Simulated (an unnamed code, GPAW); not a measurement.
# Accuracy in the optics of ZrS2 (model structure)

Settings are changed, step by step, from a base run on ZrS2 (model structure). The cell was made here by substitution or stacking, whether or not such a phase is known. The cell is first relaxed with the unnamed code.

Method: DFT, LDA, plane-wave PAW (GPAW data sets), scalar-relativistic, RPA, optical limit, in GPAW 26.7.0.

Report form: the programs' logs are mostly left out.

### Step 1. Starting point

The cell holds 3 atoms: 1 Zr and 2 S. Its edges and angles: a = 3.536 Å, b = 3.536 Å, c = 29.703 Å, α = 90.0°, β = 90.0°, γ = 120.0°. All Ti replaced by Zr in a single layer of TiS2. Vacuum lies along c. The height across the vacuum is the one that the program set for its solve, not the one typed.

### Step 2. Relaxation

Spectra hang on bond lengths, so the cell is first brought to its minimum.

This step: DFT, LDA, plane-wave PAW, default files, scalar-relativistic, relaxation (unnamed code).

input.yaml

```yaml
crystal:
  lattice:
    - [3.5364918917, 2.9e-09, 0.0]
    - [-1.7682459484, 3.0626918171, 0.0]
    - [0.0, 0.0, 18.8475]
  atoms:
    - { symbol: Zr, position: [0.0, 0.0, 0.5] }
    - { symbol: S, position: [0.3333333333, 0.6666666667, 0.42170327] }
    - { symbol: S, position: [0.6666666667, 0.3333333333, 0.57829673] }
  periodic: [true, true, false]
kpoints:
  mp_grid: { grid: [7, 7, 1] }
scf:
  occupations: { method: fermi_dirac, width: 0.05 }
hamiltonian:
  xc: lda
output:
  forces: true
  stress: true
relax:
  f_tol: 0.02
  max_steps: 50
  cell: {}
```

On the command line:

```console
$ dft run input.yaml --threads 1 --pin off --max-ram 4096MiB --backend cpu --events-out ev --progress --plain --runs-dir out
```

The job ended after 24 s (1 thread of AMD EPYC 7R43, shared host; peak memory 0.47 GiB).

With the open boundary the program solves in a cell lengthened to 29.7 Å along the normal; volumes below are of that cell.

Relaxation path:

| step | energy less that of the first step (eV) | largest force component (eV/Å) | volume (Å³) |
| --- | --- | --- | --- |
| 1 | 0.0000 | 0.0300 | 321.72 |
| 2 | -0.0256 | 0.1407 | 336.38 |
| 3 | -0.0243 | 0.1900 | 336.17 |
| 4 | -0.0276 | 0.0062 | 335.40 |
| 5 | -0.0277 | 0.0006 | 334.85 |
| 6* | -0.0281 | 0.0008 | 334.85 |

Relaxation steps marked * repeat the geometry before them on a plane-wave basis chosen anew for their cell, so energy and pressure can jump there. Relaxation step 3 was tried and not accepted.

The run keeps the 12 symmetry operations that it works with, so distortions that break them were not tested.

| cell as run | before | after | change |
| --- | --- | --- | --- |
| a (Å) | 3.536 | 3.608 | +2.0 % |
| b (Å) | 3.536 | 3.608 | +2.0 % |

The atoms that moved most (Å, along periodic axes as changes of fractional coordinates times the final cell, across vacuum about the mean position):

| atom | dx | dy | dz | length |
| --- | --- | --- | --- | --- |
| S3 | 0.000 | 0.000 | -0.036 | 0.036 |
| S2 | 0.000 | 0.000 | 0.036 | 0.036 |

The relaxed structure:

```xyz
3
Lattice="3.6079 0.0000 0.0000 -1.8040 3.1246 0.0000 0.0000 0.0000 29.7028" Properties=species:S:1:pos:R:3
Zr    0.0000    0.0000    9.4238
S     0.0000    2.0830    7.9844
S     1.8040    1.0415   10.8631
```

The relaxation ends with a largest force component of 7.9e-4 eV/Å.

### Step 3. Ground state

The self-consistent density comes first; it also tells whether there is a gap, which decides the occupations and the need for a Drude term.

This step: DFT, LDA, plane-wave PAW (GPAW data sets), scalar-relativistic, ground state (GPAW 26.7.0).

The cell differs from the one that the last finished run ended in (c 29.703 → 18.848 Å).

gs.py

```python
from ase import Atoms
from ase.dft.bandgap import bandgap
from gpaw import GPAW, PW, FermiDirac

atoms = Atoms(['Zr', 'S', 'S'],
              cell=[[3.607936211612, 0.000000003001, 0.000000000000],
                    [-1.803968108405, 3.124564412989, 0.000000000000],
                    [0.000000000000, 0.000000000000, 18.847500000000]],
              scaled_positions=[[1.000000000000, 1.000000000000, 0.500000000000],
                                [0.333333333333, 0.666666666667, 0.423629261300],
                                [0.666666666667, 0.333333333333, 0.576370738700]],
              pbc=[True, True, False])
atoms.calc = GPAW(mode=PW(500), xc='LDA', kpts={'size': (7, 7, 1), 'gamma': True},
                  occupations=FermiDirac(0.05), maxiter=150, txt='gs.txt')
print('energy (eV)', atoms.get_potential_energy())
print('Fermi level (eV)', atoms.calc.get_fermi_level())
print('valence electrons', atoms.calc.get_number_of_electrons())
print('gap (eV)', bandgap(atoms.calc, output=None)[0])
print('direct gap (eV)', bandgap(atoms.calc, direct=True, output=None)[0])
atoms.calc.write('gs.gpw')
```

On the command line:

```console
$ OMP_NUM_THREADS=1 python gs.py
```

Numbers from this step:

| Quantity | Value |
| --- | --- |
| energy | -22.17 eV |
| Fermi energy | -2.414 eV |
| gap on the k-mesh | 1.010 eV |
| direct gap on the mesh | 1.560 eV |
| electrons | 24 |

There is a gap, 1.01 eV on this mesh (points off the mesh can give less), so no carriers' term is needed.

### Step 4. Bands for the response

At the fixed density, many empty bands are solved on the mesh of the response, since the spectrum sums over them.

This step: DFT, LDA, plane-wave PAW (GPAW data sets), scalar-relativistic, bands at fixed density (GPAW 26.7.0).

nscf.py

```python
from ase.dft.bandgap import bandgap
from gpaw import GPAW, FermiDirac

calc = GPAW('gs.gpw').fixed_density(kpts={'size': (18, 18, 1), 'gamma': True}, nbands=55, convergence={'bands': 49},
                                    occupations=FermiDirac(0.001), txt='nscf.txt')
print('gap (eV)', bandgap(calc, output=None)[0])
print('direct gap (eV)', bandgap(calc, direct=True, output=None)[0])
print('top band over the Fermi level (eV)', min(calc.get_eigenvalues(kpt=k)[48] for k in range(len(calc.get_ibz_k_points()))) - calc.get_fermi_level())
calc.write('full.gpw', mode='all')
```

On the command line:

```console
$ OMP_NUM_THREADS=1 python nscf.py
```

This step gave:

| Item | Value |
| --- | --- |
| gap on the k-mesh | 0.9708 eV |

### Step 5. Dielectric function, RPA

Local fields let the induced charge screen the field inside the cell, which as a rule lowers ε, most along directions where the density is uneven.

This step: DFT, LDA, plane-wave PAW (GPAW data sets), scalar-relativistic, RPA, optical limit (GPAW 26.7.0).

df.py

```python
from gpaw.response.df import DielectricFunction

df = DielectricFunction('full.gpw', frequencies={'type': 'nonlinear', 'domega0': 0.03, 'omega2': 8},
                        ecut=50,
                        eta=0.15,
                        nbands=49,
                        truncation='2D',
                        txt='df.txt')
for direction in ['x', 'z']:
    df.get_polarizability(xc='RPA', direction=direction, filename=f'df_{direction}.csv')
```

On the command line:

```console
$ OMP_NUM_THREADS=1 python df.py
```

Numbers from this step:

```
static polarisability along x : 4.755 Å
strongest absorbance peak     : 5.763 eV
peak absorbance               : 15.11 %
```

The absorbance of the free sheet, E ∥ x has structure finer than the step of the table below, so its rows give means over 0.5 eV, whole bins alone (the curve runs from 0 to 15.0 eV). Peaks (eV: height): 2.36: 10.8, 5.77: 15.1, 9.55: 9.59, 13.17: 6.14.

Values under the direct gap are tails of Lorentzian lines. Table of absorbance of the free sheet, E ∥ x by photon energy; means over each step:

| photon energy (eV) | absorbance of the free sheet, E ∥ x (%) |
| --- | --- |
| 0.5 | 0.0368 |
| 1.0 | 0.216 |
| 1.5 | 1.58 |
| 2.0 | 7.01 |
| 2.5 | 9.22 |
| 3.0 | 4.94 |
| 3.5 | 3.46 |
| 4.0 | 5.28 |
| 4.5 | 7.21 |
| 5.0 | 10.4 |
| 5.5 | 13.0 |
| 6.0 | 14.5 |
| 6.5 | 13.2 |
| 7.0 | 9.60 |
| 7.5 | 7.36 |
| 8.0 | 7.32 |
| 8.5 | 7.60 |
| 9.0 | 7.82 |
| 9.5 | 8.84 |
| 10.0 | 7.56 |
| 10.5 | 7.11 |
| 11.0 | 5.46 |
| 11.5 | 4.66 |
| 12.0 | 4.39 |
| 12.5 | 4.58 |
| 13.0 | 5.72 |
| 13.5 | 5.70 |
| 14.0 | 5.58 |
| 14.5 | 5.43 |

### Step 6. Local-field cutoff, 15 eV

Local fields come from the short-wavelength part of the response; the cutoff sets how many plane waves describe it.

df.py

```python
from gpaw.response.df import DielectricFunction

df = DielectricFunction('full.gpw', frequencies={'type': 'nonlinear', 'domega0': 0.03, 'omega2': 8},
                        ecut=15,
                        eta=0.15,
                        nbands=49,
                        truncation='2D',
                        txt='df.txt')
for direction in ['z']:
    df.get_polarizability(xc='RPA', direction=direction, filename=f'df_{direction}.csv')
```

On the command line:

```console
$ OMP_NUM_THREADS=1 python df.py
```

The local-field cutoff is low, so local fields may not be converged.

The Im polarisability per area has structure finer than the step of the table below, so its rows give means over 0.5 eV, whole bins alone (the curve runs from 0 to 15.0 eV). Peaks (eV: height): base run 12.34: 0.303, 13.77: 0.252; local-field cutoff, 15 eV 11.87: 0.202, 13.69: 0.206.

The runs together. The Im polarisability per area by photon energy; means over each step:

| photon energy (eV) | base run (Å) | local-field cutoff, 15 eV (Å) |
| --- | --- | --- |
| 0.5 | 2.6e-4 | 2.9e-4 |
| 1.0 | 5.6e-4 | 6.5e-4 |
| 1.5 | 0.00103 | 0.00128 |
| 2.0 | 0.00274 | 0.00411 |
| 2.5 | 0.00713 | 0.0106 |
| 3.0 | 0.00765 | 0.0103 |
| 3.5 | 0.0166 | 0.0212 |
| 4.0 | 0.0155 | 0.0183 |
| 4.5 | 0.0121 | 0.0135 |
| 5.0 | 0.0140 | 0.0149 |
| 5.5 | 0.0174 | 0.0171 |
| 6.0 | 0.0171 | 0.0167 |
| 6.5 | 0.0385 | 0.0351 |
| 7.0 | 0.0492 | 0.0449 |
| 7.5 | 0.0482 | 0.0494 |
| 8.0 | 0.0534 | 0.0503 |
| 8.5 | 0.0664 | 0.0595 |
| 9.0 | 0.0693 | 0.0617 |
| 9.5 | 0.0568 | 0.0497 |
| 10.0 | 0.0714 | 0.0652 |
| 10.5 | 0.107 | 0.0975 |
| 11.0 | 0.124 | 0.114 |
| 11.5 | 0.168 | 0.164 |
| 12.0 | 0.252 | 0.193 |
| 12.5 | 0.272 | 0.166 |
| 13.0 | 0.215 | 0.151 |
| 13.5 | 0.233 | 0.189 |
| 14.0 | 0.221 | 0.173 |
| 14.5 | 0.186 | 0.155 |

### Step 7. Tetrahedron sum

Another way to do the sum over the zone.

df.py

```python
from gpaw.response.df import DielectricFunction

df = DielectricFunction('full.gpw', frequencies={'type': 'nonlinear', 'domega0': 0.03, 'omega2': 8},
                        ecut=50,
                        eta=0.15,
                        nbands=49,
                        truncation='2D',
                        integrationmode='tetrahedron integration',
                        txt='df.txt')
for direction in ['x']:
    df.get_polarizability(xc='RPA', direction=direction, filename=f'df_{direction}.csv')
```

On the command line:

```console
$ OMP_NUM_THREADS=1 python df.py
```

Read-outs, printed or worked out from the files:

| Quantity | Value |
| --- | --- |
| static polarisability along x | 4.328 Å |
| strongest absorbance peak | 5.904 eV |
| peak absorbance | 15.75 % |

The tetrahedron sum gives smoother curves; where it departs from the point sum, at least one of the two isn't converged on this mesh.

The absorbance of the free sheet has structure finer than the step of the table below, so its rows give means over 0.5 eV, whole bins alone (the curve runs from 0 to 15.0 eV). Peaks (eV: height): base run 2.36: 10.8, 5.77: 15.1, 9.55: 9.59, 13.17: 6.14; tetrahedron sum 2.39: 9.35, 5.92: 15.7, 9.55: 8.53.

The runs together. Absorbance of the free sheet against photon energy; means over each step:

| photon energy (eV) | base run (%) | tetrahedron sum (%) |
| --- | --- | --- |
| 0.5 | 0.0368 | 0.0290 |
| 1.0 | 0.216 | 0.163 |
| 1.5 | 1.58 | 1.16 |
| 2.0 | 7.01 | 5.04 |
| 2.5 | 9.22 | 8.37 |
| 3.0 | 4.94 | 5.48 |
| 3.5 | 3.46 | 4.07 |
| 4.0 | 5.28 | 5.72 |
| 4.5 | 7.21 | 6.81 |
| 5.0 | 10.4 | 10.1 |
| 5.5 | 13.0 | 13.7 |
| 6.0 | 14.5 | 15.2 |
| 6.5 | 13.2 | 13.4 |
| 7.0 | 9.60 | 9.80 |
| 7.5 | 7.36 | 7.70 |
| 8.0 | 7.32 | 6.83 |
| 8.5 | 7.60 | 6.64 |
| 9.0 | 7.82 | 6.84 |
| 9.5 | 8.84 | 8.09 |
| 10.0 | 7.56 | 7.54 |
| 10.5 | 7.11 | 7.22 |
| 11.0 | 5.46 | 5.76 |
| 11.5 | 4.66 | 4.74 |
| 12.0 | 4.39 | 4.38 |
| 12.5 | 4.58 | 4.63 |
| 13.0 | 5.72 | 5.60 |
| 13.5 | 5.70 | 5.84 |
| 14.0 | 5.58 | 5.80 |
| 14.5 | 5.43 | 5.52 |

The static polarisability goes from 4.75 to 4.33 Å and the strongest peak goes from 5.76 to 5.90 eV.

### Step 8. Another setting tried

In this try the input is made faulty on purpose, to show what that does.

Edit df.py of step 7 so:

```diff
@@ -4,6 +4,5 @@
                         ecut=50,
-                        eta=0.15,
+                        eta=0.005,
                         nbands=49,
                         truncation='2D',
-                        integrationmode='tetrahedron integration',
                         txt='df.txt')
```

On the command line:

```console
$ OMP_NUM_THREADS=1 python df.py
```

The run finished. A setting was moved off its sound value on purpose, so it serves as a test and not as the result.

The fault put into the input: a broadening far under the mesh's level spacing.

The cure is to go back to the base run's input.

The static polarisability goes from 4.75 to 4.77 Å. The lines are 0.005 eV wide here and 0.15 eV there, which moves peaks by itself.

The absorbance of the free sheet has structure finer than the step of the table below, so its rows give means over 0.5 eV, whole bins alone (the curve runs from 0 to 15.0 eV). Peaks (eV: height): sound run 2.36: 10.8, 5.77: 15.1, 9.55: 9.59, 13.17: 6.14; this run 2.28: 20.5, 2.39: 21.1, 2.55: 20.5, 5.17: 21.7, 5.71: 22.8, 5.97: 20.0, 6.33: 20.2.

The runs together. Table of absorbance of the free sheet by photon energy; means over each step:

| photon energy (eV) | sound run (%) | this run (%) |
| --- | --- | --- |
| 0.5 | 0.0368 | 0.00124 |
| 1.0 | 0.216 | 0.00751 |
| 1.5 | 1.58 | 1.08 |
| 2.0 | 7.01 | 8.03 |
| 2.5 | 9.22 | 10.3 |
| 3.0 | 4.94 | 4.34 |
| 3.5 | 3.46 | 2.28 |
| 4.0 | 5.28 | 5.00 |
| 4.5 | 7.21 | 6.93 |
| 5.0 | 10.4 | 11.0 |
| 5.5 | 13.0 | 13.4 |
| 6.0 | 14.5 | 15.1 |
| 6.5 | 13.2 | 14.1 |
| 7.0 | 9.60 | 8.95 |
| 7.5 | 7.36 | 6.56 |
| 8.0 | 7.32 | 6.84 |
| 8.5 | 7.60 | 7.58 |
| 9.0 | 7.82 | 7.78 |
| 9.5 | 8.84 | 9.61 |
| 10.0 | 7.56 | 7.33 |
| 10.5 | 7.11 | 7.27 |
| 11.0 | 5.46 | 5.00 |
| 11.5 | 4.66 | 4.28 |
| 12.0 | 4.39 | 4.06 |
| 12.5 | 4.58 | 4.17 |
| 13.0 | 5.72 | 6.14 |
| 13.5 | 5.70 | 5.57 |
| 14.0 | 5.58 | 5.55 |
| 14.5 | 5.43 | 5.27 |

### Step 9. Scissors of 1 eV

The gap is opened by hand; the transitions move up and the static response falls.

Edit df.py of step 8 so:

```diff
@@ -4,5 +4,6 @@
                         ecut=50,
-                        eta=0.005,
+                        eta=0.15,
                         nbands=49,
                         truncation='2D',
+                        eshift=1,
                         txt='df.txt')
```

On the command line:

```console
$ OMP_NUM_THREADS=1 python df.py
```

This step gave:

| Quantity | Value |
| --- | --- |
| static polarisability along x | 3.679 Å |
| strongest absorbance peak | 6.763 eV |
| peak absorbance | 17.29 % |

The absorbance of the free sheet has structure finer than the step of the table below, so its rows give means over 0.5 eV, whole bins alone (the curve runs from 0 to 15.0 eV). Peaks (eV: height): base run 2.36: 10.8, 5.77: 15.1, 9.55: 9.59, 13.17: 6.14; scissors of 1 eV 3.34: 14.8, 6.76: 17.3, 10.52: 10.5.

The runs together. Table of absorbance of the free sheet by photon energy; means over each step:

| photon energy (eV) | base run (%) | scissors of 1 eV (%) |
| --- | --- | --- |
| 0.5 | 0.0368 | 0.0117 |
| 1.0 | 0.216 | 0.0510 |
| 1.5 | 1.58 | 0.151 |
| 2.0 | 7.01 | 0.467 |
| 2.5 | 9.22 | 2.59 |
| 3.0 | 4.94 | 10.1 |
| 3.5 | 3.46 | 12.6 |
| 4.0 | 5.28 | 6.60 |
| 4.5 | 7.21 | 4.47 |
| 5.0 | 10.4 | 6.55 |
| 5.5 | 13.0 | 8.71 |
| 6.0 | 14.5 | 12.3 |
| 6.5 | 13.2 | 15.0 |
| 7.0 | 9.60 | 16.5 |
| 7.5 | 7.36 | 14.9 |
| 8.0 | 7.32 | 10.9 |
| 8.5 | 7.60 | 8.28 |
| 9.0 | 7.82 | 8.17 |
| 9.5 | 8.84 | 8.43 |
| 10.0 | 7.56 | 8.64 |
| 10.5 | 7.11 | 9.69 |
| 11.0 | 5.46 | 8.29 |
| 11.5 | 4.66 | 7.77 |
| 12.0 | 4.39 | 5.96 |
| 12.5 | 4.58 | 5.08 |
| 13.0 | 5.72 | 4.78 |
| 13.5 | 5.70 | 4.98 |
| 14.0 | 5.58 | 6.17 |
| 14.5 | 5.43 | 6.17 |

The static polarisability goes from 4.75 to 3.68 Å and the strongest peak goes from 5.76 to 6.76 eV.

### Step 10. Result

Missteps, static runs and runs along another axis are left out of this table.

Results by setting:

| no. | run | static polarisability along x (Å) | strongest absorbance peak (eV) |
| --- | --- | --- | --- |
| 1 | dielectric function, RPA | 4.755 | 5.763 |
| 2 | tetrahedron sum | 4.328 | 5.904 |
| 3 | scissors of 1 eV | 3.679 | 6.763 |

### Step 11. What came out

| Item | Value |
| --- | --- |
| static polarisability along x | 4.75 Å |
| strongest absorbance peak | 5.76 eV |
| peak absorbance | 15.1 % |

The static polarisability, missteps apart, moves most in “scissors of 1 eV” (-23 %) and “tetrahedron sum” (-9 %). In the base run the highest peak of the absorbance is 15.1 % of normally incident light, at 5.76 eV (E ∥ x, up to 15 eV). Across the runs of step 10 the static polarisability along x runs from 3.68 Å (scissors of 1 eV) to 4.75 Å (dielectric function, RPA). Excitons and phonon-assisted transitions are missing; LDA gaps are as a rule too small, which pulls the onset down and the polarisability up. The sum runs over mesh points, so small or evenly spaced maxima can still be ripples of the mesh. GPAW gives the polarisability directly, with the Coulomb interaction cut off across the sheet. In this version of GPAW the matrix elements of the optical limit are incomplete, which can lower ε − 1 by up to a tenth where first-row anions or d states rule, and shift it by more in d metals.

[Machine, clock and banner lines and Python warnings are left out of the logs.]

[Logs are printed without paths, hosts, clocks, repeated set-up lines and the standing remarks that a program may print on its own settings, such as how far it seeks lower states.]

[Hosts, paths, dates, database ids (printed as entryN), source tags and the programs' standing remarks are cut or masked in the printed files.]
